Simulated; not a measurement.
# La_Li (0) in a 54-atom cell of LiF (Fm-3m), part 2 of 2

Wanted: the geometry of La_Li at charge 0 in LiF (Fm-3m), and the states that it brings. We take a cell of 54 host atoms with 1 Li taken out and 1 La put in.

Plane-wave PAW DFT, PBEsol; relaxation and single points of a defect supercell.

So far: The structure; Relaxation, PBEsol.

## Step 3: Single point

Level of this step: plane-wave PAW DFT, PBEsol; single point of a neutral defect supercell on the structure relaxed with PBEsol; PAW set soft_1.

The relaxed structure is kept and the sampling changed to a 2×2×2 shifted mesh. This run also reports how far each state near the gap is spread, and the spin density at the nuclei.

The sampling is now a 2×2×2 shifted mesh.

q0_M2.point/input.yaml

```yaml
crystal:
  checkpoint: "../q0_M2.relax.run"
  host: checkpoint
basis:
  ecutwfc: 420
  xc_grid: 2
hamiltonian:
  xc: pbesol
  pseudopotentials: { kind: paw, paw: { folder: soft_1 }, xc_functional: pbe }
kpoints:
  mp_grid: { grid: [2, 2, 2], shift: [0.5, 0.5, 0.5] }
magnetization:
  spin_polarized: true
  initial_magnetization: 2
  spin_locking: { lock_magnetization: hard }
scf:
  occupations: { method: fermi_dirac, width: 0.01 }
  max_iter: 80
output:
  forces: true
  eigenvalues: true
  charged_corrections:
    epsilon: 2.09
    static_epsilon: 9.46
    defect_position: [0.666667, 0.666667, 0.333333]
  eigenstates: { localisation: true }
  populations: true
  efg: {}
  band_densities: [{ bands: [v1, v1] }, { bands: [c1, c1] }]
  write_density: true
  write_potential: true
  volumetric_format: npy
  elf: true
checkpoint:
  read: "../q0_M2.relax.run"
  write: "../q0_M2.point.run"
  compress: false
  write_wavefunctions: false
  write_every: 100000
```

Started as:

```console
dft run input.yaml --threads 4 --pin off --max-ram 7536MiB --backend cpu --events-out ev --progress --plain --runs-dir out
```

Numbers of over 12 decimals in the logs are rounded to 6 here.

The program printed:

```text
[...]
crystal.checkpoint: the structure is that of <dir>, a `relax` run, at its step 9: its result, under pbesol at a charge of 0 e; 54 atoms read, 0 with a starting moment; crystal.structure_sha256 for this input is
La: projections on atomic orbitals take those of the free atom [Kr 4d10] 4f0 5s2 5p6 5d1 6s2, of charge +0.00 (hamiltonian.pseudopotentials.projection_atoms); the dataset's partial waves leave at most 1.9e-5 of an orbital's norm unspanned inside its sphere
La: output.efg is read without spin–orbit coupling, which moves field gradients at and beside such atoms by some per cent and up to a factor of two; PAW files take it under magnetization.noncollinear and magnetization.spin_orbit
[...]
Crystal: 54 atoms, lattice volume = 434.138 Å³
Basis set: ecut = 420 eV, 8441 PW (Γ), exchange–correlation on 120×120×120 points (8 copies of the dense FFT grid, shifted against one another)
Bands: 194, of which v1, the nominal top of the filled ones, is band 139 counted from 1 (138 counted from 0)
Symmetry: 1 space group operations
[...]
k-points: 4 of 8 (time reversal used)
[...]
Stability of the state it starts from, as read at its close in the collinear treatment: not read negative (Ritz values of 1 − χ₀K, real part plus size of imaginary part, from 0.90 to 1.2, by its mixing steps under no symmetry); [...]
Starting moments: Σ|m| = 2 μB on 54 of 54 sites; this step starts from the density that it was given
[...]
iter 1 solved again at ethr=1.11e-6 eV; its pass at ethr=3.10e-3 eV (dr2=3.08e-3 eV) is discarded
[...]
SCF iter   7: F=-33127.671028 eV  HF=-33127.671028 eV  |F-HF|=1.82e-10  |Δ(HF+E_count)|=   4.55e-9  Δρ=5.94e-7 (↑5.82e-7 ↓5.94e-7)  dr2=5.07e-9  dr2_m=1.74e-10  M=2.000 μB ∫|m|=2.033 μB  ethr=3.43e-11  ⟨swp⟩=6.4  Hψ=6916  notcnv=0
SCF 1 converged in 7 iterations: F = -33127.671028 eV  dr2 = 5.07e-9
[...]
SCF converged after 7 iterations
[...]
Magnetization: 2.0000 μB (140.0000 up, 138.0000 down)
Absolute magnetization: 2.0312 μB (∫|ρ↑−ρ↓|, with the PAW one-centre terms)
[...]
Per-site moments (μB) at R_I (Å): [(-1.522111695410118e-5, 0.728163), (9.64746482246407e-5, 0.794242), (0.000448124, 0.814778), [... 51 left out ...]
Free energy (F): -33127.671028 eV
[...]
Internal energy: -33127.671028 eV  (E = F + TS)
E sigma→0 (E₀):  -33127.671028 eV
Fermi energy:    10.083268 (↑ 10.083268, ↓ 6.475314) eV
[...]
--- Forces (eV/Å), atoms counted from 1 ---
  atom   1  Li    -0.00171735    -0.00001868    -0.01097362
  atom   2  F     -0.00193539    -0.00530938     0.00247425
  [... 18 atoms left out ...]
  atom  21  Li    -0.01205577     0.02071980     0.00321922
  [... 6 atoms left out ...]
  atom  28  F      0.01935984     0.00004613    -0.04531240
  [... 3 atoms left out ...]
  atom  32  F     -0.00268415    -0.00419693     0.00146406
  [... 1 atom left out ...]
  atom  34  F      0.03947061    -0.00376811    -0.01880703
  atom  35  Li    -0.02595299    -0.00915873     0.02834598
  [... 1 atom left out ...]
  atom  37  Li     0.01443854     0.00556281    -0.00255538
  [... 6 atoms left out ...]
  atom  44  F     -0.04725286     0.00677777     0.02088680
  [... 1 atom left out ...]
  atom  46  F     -0.00052231     0.01657407     0.01630716
  [... 3 atoms left out ...]
  atom  50  F     -0.02877656     0.01019700     0.04967728
  atom  51  La    -0.00141634     0.00439373     0.00174251
  [... 3 atoms left out ...]
  max |Σ_I F_I| component: 1.22e-5 eV/Å
--- PAW observables at the nuclei: V_zz in 10²¹ V/m², potentials from the cell's mean, atoms counted from 1 ---
  [... 40 lines on atoms farther from the defect left out ...]
  atom  21  Li V_zz =    +0.097566   η = 0.4174   by run symmetry: allowed
            electrostatic potential = -167.718298 V   contact ρ = 93.014867 e/Å³   contact ρ_s (e/Å³): all electrons +0.038829, valence +0.038916
  [... 12 lines on atoms farther from the defect left out ...]
  atom  28  F  V_zz =    -1.871977   η = 0.1550   by run symmetry: allowed
[...]
atom  32  F  V_zz =    +1.935637   η = 0.2498   by run symmetry: allowed
[...]
atom  34  F  V_zz =    -1.851834   η = 0.1500   by run symmetry: allowed
[...]
atom  35  Li V_zz =    -0.041383   η = 0.9206   by run symmetry: allowed
[...]
atom  37  Li V_zz =    +0.094940   η = 0.4720   by run symmetry: allowed
[...]
atom  44  F  V_zz =    -1.889023   η = 0.1482   by run symmetry: allowed
[...]
atom  46  F  V_zz =    +1.932700   η = 0.2501   by run symmetry: allowed
[...]
atom  50  F  V_zz =    -1.889628   η = 0.1514   by run symmetry: allowed
[...]
atom  51  La V_zz =    +3.348674   η = 0.3093   by run symmetry: allowed
[...]
--- Band table (eV; the first three rows and the last of 8) ---
[...]
[... further k-points left out ...]
--- Löwdin populations: 54 sites ---
  site symbol       q [e]    m [muB]
     0     Li      2.2193     0.0004
     1      F      7.7202     0.0004
  [... 18 atoms left out ...]
    20     Li      2.2157     0.0081
  [... 6 atoms left out ...]
    27      F      7.5762     0.0225
  [... 3 atoms left out ...]
    31      F      7.5714     0.0179
  [... 1 atom left out ...]
    33      F      7.5753     0.0226
    34     Li      2.2225     0.0263
  [... 1 atom left out ...]
    36     Li      2.2160     0.0088
  [... 6 atoms left out ...]
    43      F      7.5758     0.0228
  [... 1 atom left out ...]
    45      F      7.5711     0.0180
  [... 3 atoms left out ...]
    49      F      7.5750     0.0231
    50     La     11.2116     1.6030
  [... 3 atoms left out ...]
  spilling = 0.005790 (of n_electrons = 278.000000)
--- Band densities, each state counted as filled ---
  window                                       electrons  max residual (eV)  cut levels
  bands: [v1, v1]                    1.000000 + 1.000000             2.1e-4           0
  bands: [c1, c1]                    1.000000 + 1.000000             3.9e-4           2
```

It took 73 s on 4 threads of Arm Neoverse V1, shared host; peak memory 2.1 GiB; 4.5 min of CPU time.

Under PBEsol at a 2×2×2 shifted mesh the largest force component on this structure is 0.05 eV/Å.

From eigenstates.tsv, first k-point; energies on the run's zero. The participation number counts the atoms that a state is spread over, of 54; bands count from 0.

| spin | band | energy (eV) | occupation | participation | largest share on | share |
| --- | --- | --- | --- | --- | --- | --- |
| down | 132 | 1.839 | 1.00 | 19.2 | F32 | 0.09 |
| down | 133 | 1.878 | 1.00 | 24.9 | F46 | 0.07 |
| down | 134 | 1.893 | 1.00 | 24.6 | F42 | 0.07 |
| down | 135 | 1.935 | 1.00 | 17.6 | F20 | 0.11 |
| down | 136 | 2.157 | 1.00 | 8.1 | F22 | 0.23 |
| down | 137 | 2.214 | 1.00 | 7.0 | F38 | 0.25 |
| down | 138 | 10.722 | 0.00 | 4.3 | La51 | 0.47 |
| down | 139 | 10.819 | 0.00 | 1.4 | La51 | 0.84 |
| down | 140 | 10.827 | 0.00 | 1.3 | La51 | 0.88 |
| down | 141 | 10.871 | 0.00 | 9.5 | La51 | 0.28 |
| down | 142 | 10.913 | 0.00 | 1.2 | La51 | 0.92 |
| up | 134 | 1.872 | 1.00 | 24.1 | F42 | 0.07 |
| up | 135 | 1.910 | 1.00 | 18.0 | F20 | 0.11 |
| up | 136 | 2.113 | 1.00 | 8.0 | F22 | 0.25 |
| up | 137 | 2.157 | 1.00 | 6.7 | F38 | 0.27 |
| up | 138 | 9.566 | 1.00 | 7.2 | La51 | 0.32 |
| up | 139 | 9.801 | 1.00 | 5.1 | La51 | 0.42 |
| up | 140 | 10.354 | 0.00 | 4.3 | La51 | 0.47 |
| up | 141 | 10.466 | 0.00 | 1.5 | La51 | 0.82 |
| up | 142 | 10.647 | 0.00 | 1.2 | La51 | 0.91 |
| up | 143 | 10.688 | 0.00 | 1.2 | La51 | 0.91 |
| up | 144 | 10.716 | 0.00 | 1.3 | La51 | 0.88 |

Under PBEsol at the first k-point of a 2×2×2 shifted mesh, the highest filled state is spin up, spread over 5 of 54 atoms, and the lowest empty one, 0.55 eV above it, is spin up, spread over 4 of 54 atoms.

Valence electrons by atom (Löwdin), nearest atoms first, with the excess over far atoms of the same element, which can also hold differences between inequivalent host sites (the log counts sites from 0):

| atom | distance from the centre (Å) | electrons | excess |
| --- | --- | --- | --- |
| La51 | 0.01 | 11.212 | - |
| F32 | 2.34 | 7.571 | -0.149 |
| F34 | 2.34 | 7.575 | -0.145 |
| F28 | 2.34 | 7.576 | -0.144 |
| F50 | 2.34 | 7.575 | -0.145 |
| F46 | 2.35 | 7.571 | -0.149 |
| F44 | 2.35 | 7.576 | -0.144 |
| Li35 | 2.93 | 2.223 | 0.003 |

The largest moments in the atoms' spheres: La51 0.29, F50 0.03, F44 0.03, F34 0.03, F28 0.03, Li13 0.02 μB.

Contact couplings A = (2/3) μ0 ge μB gN μN ρs / (2S h), for each element's most abundant magnetic isotope:

| atom | isotope | distance from the centre (Å) | contact spin density (e/Å³) | A (MHz) |
| --- | --- | --- | --- | --- |
| La51 | 139La | 0.01 | 6.12 | 288.3 |
| F8 | 19F | 3.56 | 0.586 | 182.6 |
| F54 | 19F | 3.55 | 0.561 | 175.0 |
| F16 | 19F | 3.53 | 0.535 | 166.9 |
| F30 | 19F | 3.54 | 0.533 | 166.3 |
| F50 | 19F | 2.34 | 0.232 | 72.3 |
| F44 | 19F | 2.35 | 0.227 | 70.8 |
| F34 | 19F | 2.34 | 0.226 | 70.5 |
| F28 | 19F | 2.34 | 0.225 | 70.2 |
| F46 | 19F | 2.35 | 0.151 | 47.0 |

Spin density in the ac plane at fractional y = 0.667, through the centre, with atoms of Li and La within 0.45 Å of it.

Ten even steps from '0' (-0.02 e/Å³) to '9' (0.15 e/Å³), each cell a mean:
```
221111111111111111111111
111111111111111111111111
111111111111111111111111
111111111111111111111111
111111111111111111111111
111111111111111111111111
111111121111111111111111
111111111122211111111111
111111111233322111111111
111111112344443211111111
111111112356665421111111
111111112357898631111111
111111112357999842111111
111111112347995542111111
111111111235882022221111
111111111123563012453211
111111111112233200586421
111111111111111232598632
111111111111111368899643
211111111111111258998653
211111111111111235777653
211111111111111123555543
111111111111111112334432
111111111111111111222221
```
Columns run along a (8.5 Å), rows up along c (8.5 Å). Atoms in or near the plane, at fractional coordinates: Li at (0.01, 0.99), Li at (0.02, 0.33), Li at (0.00, 0.66), Li at (0.34, 0.00), Li at (0.32, 0.34), Li at (0.32, 0.68), Li at (0.67, 0.98), La at (0.67, 0.33), Li at (0.66, 0.68).

Electrostatic potential energy in the ac plane at fractional y = 0.667, through the centre, with atoms of Li and La within 0.45 Å of it. With pseudopotentials it is smooth inside the atoms' cores, unlike the true potential.

Ten even steps from '0' (-31 eV) to '9' (9 eV), each cell a mean:
```
015999841269997201699984
436899986579999743699998
878999999899999987899999
999999999999999999999999
999999999999998999999999
899998667999986579999977
479998313799984126999852
048998400489996103899950
027999741389998423799973
557999986689999876899998
989999999999999998999999
999999999999988889999999
999999999999864568999999
899998778999730015899987
369997324899720110589863
027998400589840461168972
115899721389861142058985
546899975689985100048998
988999999899998632268999
999999999999999887789999
999999999999999999999999
899999778999998889999988
479998523799996458999964
038999510389995104899961
```
Columns run along a (8.5 Å; values clipped at the 3rd and 97th percentile), rows up along c (8.5 Å). Atoms in or near the plane, at fractional coordinates: Li at (0.01, 0.99), Li at (0.02, 0.33), Li at (0.00, 0.66), Li at (0.34, 0.00), Li at (0.32, 0.34), Li at (0.32, 0.68), Li at (0.67, 0.98), La at (0.67, 0.33), Li at (0.66, 0.68).

Valence density in the ac plane at fractional y = 0.667, through the centre, with atoms of Li and La within 0.45 Å of it. It is the smooth field of the valence electrons, not physical close to the nuclei.

Ten steps, logarithmic in the rise over the least value, from '0' (0.1 e/Å³) to '9' (7.2 e/Å³), each cell a mean:
```
984000169720001798200016
663011014410110366200001
010011100000111011000110
000001100000011000000110
001100000011000000110000
001100331001002420110012
620001687200005884000047
961000599600004997100049
972000268610000586100027
541011003200000022001101
000011000001111100001110
000001000011233210000110
001100000012345542000000
101100220012456664200001
630001686002466666420026
983000699501356666641027
984000378600146666652105
453011024300024666653100
000011100000002456543110
000001100010000134432110
000100000011000012221100
000100121011100000111001
520000477201003651000026
971000499710004896000038
```
Columns run along a (8.5 Å), rows up along c (8.5 Å). Atoms in or near the plane, at fractional coordinates: Li at (0.01, 0.99), Li at (0.02, 0.33), Li at (0.00, 0.66), Li at (0.34, 0.00), Li at (0.32, 0.34), Li at (0.32, 0.68), Li at (0.67, 0.98), La at (0.67, 0.33), Li at (0.66, 0.68).

From the caveats of place-levels on the PBEsol run of this state at a 2×2×2 shifted mesh, each cut to its opening words:

- charge 0 (2 μB): its alignment with the host at atomic sites is doubtful: the cell is too small to show whether the defect's potential has decayed: take a larger one

## Step 4: Summary of results

| Quantity | Value |
| --- | --- |
| charge | 0 |
| total moment | 2.00 μB, locked in the input |
| energy gained in the first finished relaxation of this state as set up | 8.24 eV, from the randomly displaced start |
| largest displacement from the ideal sites | 0.41 Å |
| neighbours of La51 | F 2.34, F 2.34, F 2.34, F 2.34, F 2.34, F 2.34 Å |
| move of La51 off its site | 0.01 Å |
| highest filled state at the first k-point | spin up, spread over 5 of 54 atoms |
| lowest empty state at the first k-point | 0.55 eV above it, spin up, spread over 4 of 54 atoms |
| largest contact hyperfine coupling | 288 MHz (139La, La51) |

What this shows: At charge 0 the cell relaxes by 8.24 eV from its start (a figure that depends in part on that start) in its first finished relaxation; after the last one (PBEsol) atoms stand up to 0.41 Å from the ideal sites; at the first k-point the highest filled state is spread over 5 of 54 atoms and the lowest empty one lies 0.55 eV above it. place-levels (PBEsol) holds charge 0 at 2 μB (lowest) and 0 μB (0.08 eV over the lowest), and puts (+1/0) at 7.74 eV and (0/−1) at 8.86 eV above the valence top, with a gap of 9.06 eV. The energy fell by 8.244 eV from the randomly displaced start; against the sites as typed, F50 ends farthest off, by 0.41 Å, once the mean shift is taken out. Limits: the images are only 8.5 Å apart; PBEsol makes the gap too small and tends to spread out bound carriers; spin–orbit coupling, which can matter with heavy atoms, is left out.

[Logs are printed without paths, hosts, clocks, repeated set-up lines and the standing remarks that a program may print on its own settings, such as how far it seeks lower states.]

[Hosts, paths, dates, database ids (printed as entryN), source tags and the programs' standing remarks are cut or masked in the printed files.]

[A defect's name tells the site on which it was built; relaxed atoms can leave that site.]

[For some hosts the program warned that the k-mesh of the response run may be too coarse for force constants and the static dielectric constant; such warnings are not shown here.]
